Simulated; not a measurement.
# Bands by layer and vacuum level of the (100) face of CsCl-type AlCo (slab Al4Co3), part 4 of 4

How far below the vacuum do the levels of the (100) face of CsCl-type AlCo (slab Al4Co3) lie, and where along the normal do they sit?

DFT, LDA, plane-wave PAW, default files, scalar-relativistic.

So far, work function, upper face (eV): step 3 (relaxation) 3.86; step 4 (bands by layer) 3.84.

### 5. A slab without images along the normal

Cutting the Coulomb interaction along the normal removes the images by another route.

input.yaml reads:

```yaml
crystal:
  lattice:
    - [2.81940321, 0.0, 0.0]
    - [0.0, 2.81940321, 0.0]
    - [0.0, 0.0, 21.45820963]
  atoms:
    - { symbol: Al, position: [1.0, 1.0, 0.6936240348] }
    - { symbol: Co, position: [0.5, 0.5, 0.6341759944], spin: 2.0 }
    - { symbol: Al, position: [1.0, 1.0, 0.565695211] }
    - { symbol: Co, position: [0.5, 0.5, 0.5], spin: 2.0 }
    - { symbol: Al, position: [1.0, 1.0, 0.434304789] }
    - { symbol: Co, position: [0.5, 0.5, 0.3658240056], spin: 2.0 }
    - { symbol: Al, position: [1.0, 1.0, 0.3063759652] }
  periodic: [true, true, false]
magnetization:
  spin_polarized: true
kpoints:
  mp_grid: { grid: [14, 14, 1] }
scf:
  occupations: { method: fermi_dirac, width: 0.05 }
  n_extra_bands: 8
hamiltonian:
  xc: lda
  pseudopotentials: { kind: paw }
output:
  forces: true
  write_potential: true
  volumetric_format: []
  dos:
    projected: true
    de: 0.05
    e_range: [-30, 12]
    method: { smearing: { sigma: 0.15, scheme: gaussian } }
```

Run with:

```
dft run input.yaml --threads 2 --pin off --max-ram 6144MiB --backend cpu --events-out ev --progress --plain --runs-dir out
```

Numbers of over 12 decimals in the logs are rounded to 6 here.

Log:

```text
Warning: crystal.periodic: the lattice vector that does not repeat stood 0.000° off the slab's normal, 21.458 Å along it as the deck builds it. The run solves the slab on a vector along the normal, 40.419 Å long, with every atom where it was (on the deck's vector they left 13.15 Å outside them, and the widest stretch free of ions among them is 1.47 Å). A fractional position that the run reports is one of the run's ce [...]
[...]
crystal.periodic: the lattice vector that does not repeat stood 0.000° off the slab's normal, 21.458 Å along it as the deck builds it. The run solves the slab on a vector along the normal, 40.419 Å long, with every atom where it was (on the deck's vector they left 13.15 Å outside them, and the widest stretch free of ions among them is 1.47 Å). A fractional position that the run reports is one of the run's cell, which [...]
[...]
Crystal: 7 atoms, lattice volume = 321.294 Å³
Basis set: ecut = 420 eV, 6371 PW (Γ)
Bands: 40, of which v1, the nominal top of the filled ones, is band 32 counted from 1 (31 counted from 0)
Symmetry: 16 space group operations
[...]
k-points: 36 of 196
[...]
Starting moments: Σ|m| = 6 μB on 3 of 7 sites
[...]
SCF iter   1: F=—  HF=-17240.388632 eV  |F-HF|=—  |Δ(HF+E_count)|=         —  Δρ=7.03e-2 (↑7.03e-2 ↓5.37e-2)  dr2=2.21e1  dr2_m=1.06e1  M=1.385 μB ∫|m|=1.972 μB  β_m=0.30  ethr=3.10e-3  ⟨swp⟩=17.5  Hψ=22933  notcnv=0
[...]
SCF iter  24: F=-17242.359898 eV  HF=-17242.359898 eV  |F-HF|=4.11e-10  |Δ(HF+E_count)|=  3.64e-11  Δρ=2.25e-8 (↑2.25e-8 ↓2.22e-8)  dr2=6.71e-12  dr2_m=2.55e-15  M=0.935 μB ∫|m|=1.054 μB  ethr=1.00e-12  ⟨swp⟩=5.1  Hψ=12560  notcnv=0
SCF 1 converged in 24 iterations: F = -17242.359898 eV  dr2 = 6.71e-12
[...]
Symmetry: 8 space group operations
SCF iter   1: F=—  HF=-17240.369403 eV  |F-HF|=—  |Δ(HF+E_count)|=         —  Δρ=6.47e-2 (↑6.47e-2 ↓5.92e-2)  dr2=2.20e1  dr2_m=1.04e1  M=0.507 μB ∫|m|=1.947 μB  β_m=0.30  ethr=3.10e-3  ⟨swp⟩=16.0  Hψ=22730  notcnv=0  defer=30
[...]
SCF iter  16: F=—  HF=-17242.355700 eV  |F-HF|=—  |Δ(HF+E_count)|=   3.95e-6  Δρ=3.78e-5 (↑3.78e-5 ↓2.80e-5)  dr2=4.98e-6  dr2_m=1.30e-6  M=0.002 μB ∫|m|=0.740 μB  β_m=0.68  ethr=9.62e-9  ⟨swp⟩=3.1  Hψ=6414  notcnv=0  defer=67
[...]
SCF converged after 24 iterations
[...]
Magnetization: 0.9350 μB (31.9675 up, 31.0325 down)
Absolute magnetization: 1.0553 μB (∫|ρ↑−ρ↓|, with the PAW one-centre terms)
[...]
Per-site moments (μB) at R_I (Å): [(0.00680255, 0.976310), (0.372272, 0.976310), (-0.0064139, 1.007191), (0.128530, 1.007191), (-0.0064139, 1.007191), (0.372272, 0.976310), (0.00680255, 0.976310)]
Free energy (F): -17242.359898 eV
[...]
Internal energy: -17242.319204 eV  (E = F + TS)
E sigma→0 (E₀):  -17242.339551 eV
Entropy (-TS):   -0.040694 eV (-5.813 meV/atom)
Fermi energy:    -3.842486 eV
[...]
--- Forces (eV/Å), atoms counted from 1 ---
  atom   1  Al     0.00000000    -0.00000000    -0.02713442
  atom   2  Co     0.00000000     0.00000000     0.00762487
  atom   3  Al     0.00000000     0.00000000    -0.11949380
  atom   4  Co    -0.00000000     0.00000000     0.00000000
  atom   5  Al     0.00000000     0.00000000     0.11949380
  atom   6  Co     0.00000000     0.00000000    -0.00762487
  atom   7  Al     0.00000000    -0.00000000     0.02713442
  max |Σ_I F_I| component: 3.74e-23 eV/Å
--- Band table (eV; the first three rows and the last of 72) ---
  k-point 0 ↑: bands = [... 28 lower, -4.9343, -4.9305, -4.6000, -4.3383, -4.2677, -2.9164, -1.2026, -0.2787, ... 4 higher]
  k-point 1 ↑: bands = [... 28 lower, -4.9874, -4.9410, -4.6498, -4.3115, -4.1994, -2.8294, -1.1120, -0.1877, ... 4 higher]
  k-point 2 ↑: bands = [... 28 lower, -5.1303, -4.9239, -4.7843, -4.2461, -4.0196, -2.5975, -0.9041, -0.1867, ... 4 higher]
  k-point 35 ↓: bands = [... 28 lower, -3.9737, -3.9587, -3.9497, -2.9069, -2.9069, -1.3542, -1.2792, -1.2380, ... 4 higher]
  the weakly bound empty levels are not read free of the cell's end (no_gap_told)
```

Run time: 3.1 min. Hardware: 2 threads of Arm Neoverse V1, shared host; peak memory 0.93 GiB.

Numbers from this step:

```
energy at zero smearing : -17242.3396 eV
Fermi energy            : -3.842 eV
magnetization           : 0.9350 μB
absolute magnetization  : 1.055 μB
site moments            : 0.006803, 0.3723, -0.006414, 0.1285, -0.006414, 0.3723, 0.006803 μB
DOS at the Fermi level  : 4.968 states/eV/cell
```

The DOS has structure finer than the step of the table below, so its rows give means over 0.5 eV, whole bins alone (the curve runs from -12.9 to 3.23 eV). Peaks (eV: height): total -2.77: 9.07, -1.48: 14.4, 0.33: 6.05; Co 3d -2.77: 6.37, -1.48: 13.2, 0.23: 3.59; Al 3p -8.68: 0.591, -2.88: 2.49, 0.42: 2.01, 2.42: 0.981; Al 3s -8.68: 0.507, -6.67: 0.980, -6.08: 0.854, -5.28: 0.857; Co 4s -10.07: 0.272, -9.38: 0.280, -8.68: 0.334, -7.97: 0.267.

* holds the states left over by the projection beside any projected weight of its own. The DOS by E, zero at the Fermi level; means over each step; values in states/eV/cell:

| E (eV) | total | Co 3d | Al 3p | Al 3s | Co 4s | Co 4p* |
| --- | --- | --- | --- | --- | --- | --- |
| -12.0 | 0 | 0 | 0 | 0 | 0 | 0 |
| -11.5 | 0.00135 | 0 | 9.2e-5 | 5.4e-4 | 7.1e-4 | 1.8e-6 |
| -11.0 | 0.179 | 1.1e-4 | 0.0197 | 0.0697 | 0.0886 | 3.4e-4 |
| -10.5 | 0.372 | 6.4e-4 | 0.0775 | 0.136 | 0.156 | 0.00133 |
| -10.0 | 0.678 | 0.00283 | 0.195 | 0.238 | 0.239 | 0.00357 |
| -9.5 | 0.721 | 0.00554 | 0.259 | 0.240 | 0.210 | 0.00545 |
| -9.0 | 0.677 | 0.00946 | 0.266 | 0.227 | 0.168 | 0.00607 |
| -8.5 | 1.15 | 0.0232 | 0.469 | 0.397 | 0.251 | 0.0116 |
| -8.0 | 1.12 | 0.0383 | 0.492 | 0.371 | 0.203 | 0.0134 |
| -7.5 | 1.20 | 0.0602 | 0.525 | 0.417 | 0.183 | 0.0164 |
| -7.0 | 1.45 | 0.0925 | 0.544 | 0.657 | 0.137 | 0.0238 |
| -6.5 | 1.93 | 0.204 | 0.727 | 0.828 | 0.134 | 0.0322 |
| -6.0 | 1.98 | 0.380 | 0.721 | 0.749 | 0.0963 | 0.0308 |
| -5.5 | 2.54 | 0.750 | 0.835 | 0.808 | 0.114 | 0.0339 |
| -5.0 | 2.56 | 0.887 | 0.878 | 0.658 | 0.110 | 0.0321 |
| -4.5 | 2.47 | 0.957 | 0.938 | 0.397 | 0.140 | 0.0339 |
| -4.0 | 3.30 | 1.54 | 1.17 | 0.312 | 0.215 | 0.0548 |
| -3.5 | 6.02 | 3.68 | 1.80 | 0.259 | 0.174 | 0.106 |
| -3.0 | 8.27 | 5.66 | 2.28 | 0.0940 | 0.0608 | 0.184 |
| -2.5 | 6.68 | 4.88 | 1.58 | 0.0294 | 0.0274 | 0.152 |
| -2.0 | 8.57 | 7.52 | 0.722 | 0.0278 | 0.124 | 0.172 |
| -1.5 | 13.4 | 12.3 | 0.708 | 0.0548 | 0.137 | 0.231 |
| -1.0 | 8.22 | 7.32 | 0.594 | 0.0418 | 0.0647 | 0.197 |
| -0.5 | 2.43 | 1.69 | 0.549 | 0.0518 | 0.0483 | 0.0919 |
| 0.0 | 4.90 | 3.07 | 1.37 | 0.233 | 0.129 | 0.0962 |
| 0.5 | 5.00 | 2.40 | 1.89 | 0.428 | 0.140 | 0.136 |
| 1.0 | 3.11 | 1.05 | 1.46 | 0.357 | 0.0814 | 0.155 |
| 1.5 | 2.65 | 0.708 | 1.40 | 0.310 | 0.0565 | 0.178 |
| 2.0 | 1.65 | 0.332 | 0.899 | 0.209 | 0.0310 | 0.179 |
| 2.5 | 1.63 | 0.245 | 0.765 | 0.321 | 0.104 | 0.198 |

Maxima picked by a test of local sharpness, so broad peaks and shoulders can be missing; peaks within 0.45 eV of a curve's cut are left out. Valence peaks, by row:

| photon energy (eV) | binding energy (eV) | height (% of the maximum within 13 eV) | main shell | its share (%) |
| --- | --- | --- | --- | --- |
| 21.2 | 5.2 | 15.02 | Co 3d | 49.96 |
| 21.2 | 2.8 | 51.05 | Co 3d | 92.82 |
| 21.2 | 1.45 | 100 | Co 3d | 97.58 |
| 21.2 | 0.15 | 23.99 | Co 3d | 88.23 |
| 150 | 2.8 | 50.84 | Co 3d | 96.24 |
| 150 | 1.5 | 100 | Co 3d | 99.23 |
| 150 | 0.15 | 23.45 | Co 3d | 94.47 |
| 1487 | 5.2 | 15.52 | Co 3d | 46.81 |
| 1487 | 2.8 | 49.56 | Co 3d | 93.94 |
| 1487 | 1.45 | 100 | Co 3d | 97.41 |
| 1487 | 0.15 | 23.44 | Co 3d | 87.68 |
| 5415 | 8.55 | 40.64 | Co 4s | 49.61 |
| 5415 | 6.65 | 57.88 | Al 3s | 73.28 |
| 5415 | 5.4 | 59.33 | Al 3s | 71.59 |
| 5415 | 3.35 | 57.88 | Co 3d | 51.62 |
| 5415 | 1.5 | 100 | Co 3d | 81.74 |
| 5415 | 0.15 | 35 | Co 3d | 49.21 |
| 8048 | 9.35 | 56.29 | Co 4s | 60.8 |
| 8048 | 8.55 | 70.41 | Co 4s | 54.34 |
| 8048 | 6.65 | 94.67 | Al 3s | 71.41 |
| 8048 | 6.05 | 88.06 | Al 3s | 74.15 |
| 8048 | 5.45 | 93.06 | Al 3s | 72.61 |
| 8048 | 3.8 | 79.94 | Co 4s | 45.12 |
| 8048 | 1.5 | 100 | Co 3d | 67.98 |
| 8048 | 0.15 | 44.62 | Co 4s | 38.09 |

From the Fermi level. Table of planar mean, electrostatic potential by z:

| z (Å) | planar mean, electrostatic potential (eV) |
| --- | --- |
| 0 | 3.84 |
| 2 | 3.84 |
| 4 | 3.69 |
| 6 | -4.79 |
| 8 | -13.3 |
| 10 | -7.25 |
| 12 | -5.99 |
| 14 | -11.9 |
| 16 | 0.654 |
| 18 | 3.80 |
| 20 | 3.84 |
| 22 | 3.84 |
| 24 | 3.84 |
| 26 | 3.84 |
| 28 | 3.84 |
| 30 | 3.84 |
| 32 | 3.84 |
| 34 | 3.84 |
| 36 | 3.84 |
| 38 | 3.84 |
| 40 | 3.84 |

Spectra as before, but with a recipe of its own (widths, and in some runs the light), which changes peak heights and what is resolved: Gaussian 0.2 eV, Lorentzian 0.05 eV plus 0.05 times the binding energy, linear light, analyser at 10°, emission 75° from the normal, Fermi edge at 300 K; some photon energies differ too.

Side by side:

| quantity | this run | base run | difference |
| --- | --- | --- | --- |
| DOS at the Fermi level (states/eV/cell) | 4.9676 | 4.9674 | 2.0e-4 |

The work function move by 0.00 eV at most against the base run, so this change doesn't matter for them.

### 6. What came out

```yaml
work_function: 3.84 eV
co_3d_centre_of_the_filled_part_above_minus_10_ev_from_the_plotted_curve_middle: -2.04 eV
```

**Reading.** The Fermi level of the (100) face of CsCl-type AlCo (slab Al4Co3) lies 3.84 eV below the vacuum. Only the strongest levels a point were stored, too few to count surface states. At 21.2 eV the valence spectrum has its highest listed peaks within 10.8 eV at 1.4 eV (Co 3d) and 2.8 eV (Co 3d). At 1486.7 eV the valence spectrum has its highest listed peaks within 12.5 eV at 1.4 eV (Co 3d) and 2.8 eV (Co 3d). The shell named is the one with most of the intensity, cross sections included, not always the one with most states there. In the main run, from 1486.7 eV towards hard X-rays the Al 3s share grows by 25 points, as its cross section falls more slowly with photon energy than those of the shells it gains on. With Coulomb interaction cut along the normal, the work function stays within 0.02 eV. The state is magnetic, reached from one typed start. The structure comes from a computed Materials Project entry, not from a measurement. Small or evenly spaced maxima in the DOS and spectra can be ripples of the k-mesh or the slab's few quantum-well levels. The slab's own atoms span 8.3 Å, so bulk bands appear as a few quantum-well levels, and states of the two faces can mix.

[Logs are printed without paths, hosts, clocks, repeated set-up lines and the standing remarks that a program may print on its own settings, such as how far it seeks lower states.]

[Hosts, paths, dates, database ids (printed as entryN), source tags and the programs' standing remarks are cut or masked in the printed files.]

[Maps of the electrostatic potential energy from the program leave out the sawtooth potential of an applied field or a dipole correction, so their vacuum need not be flat; work functions include it.]
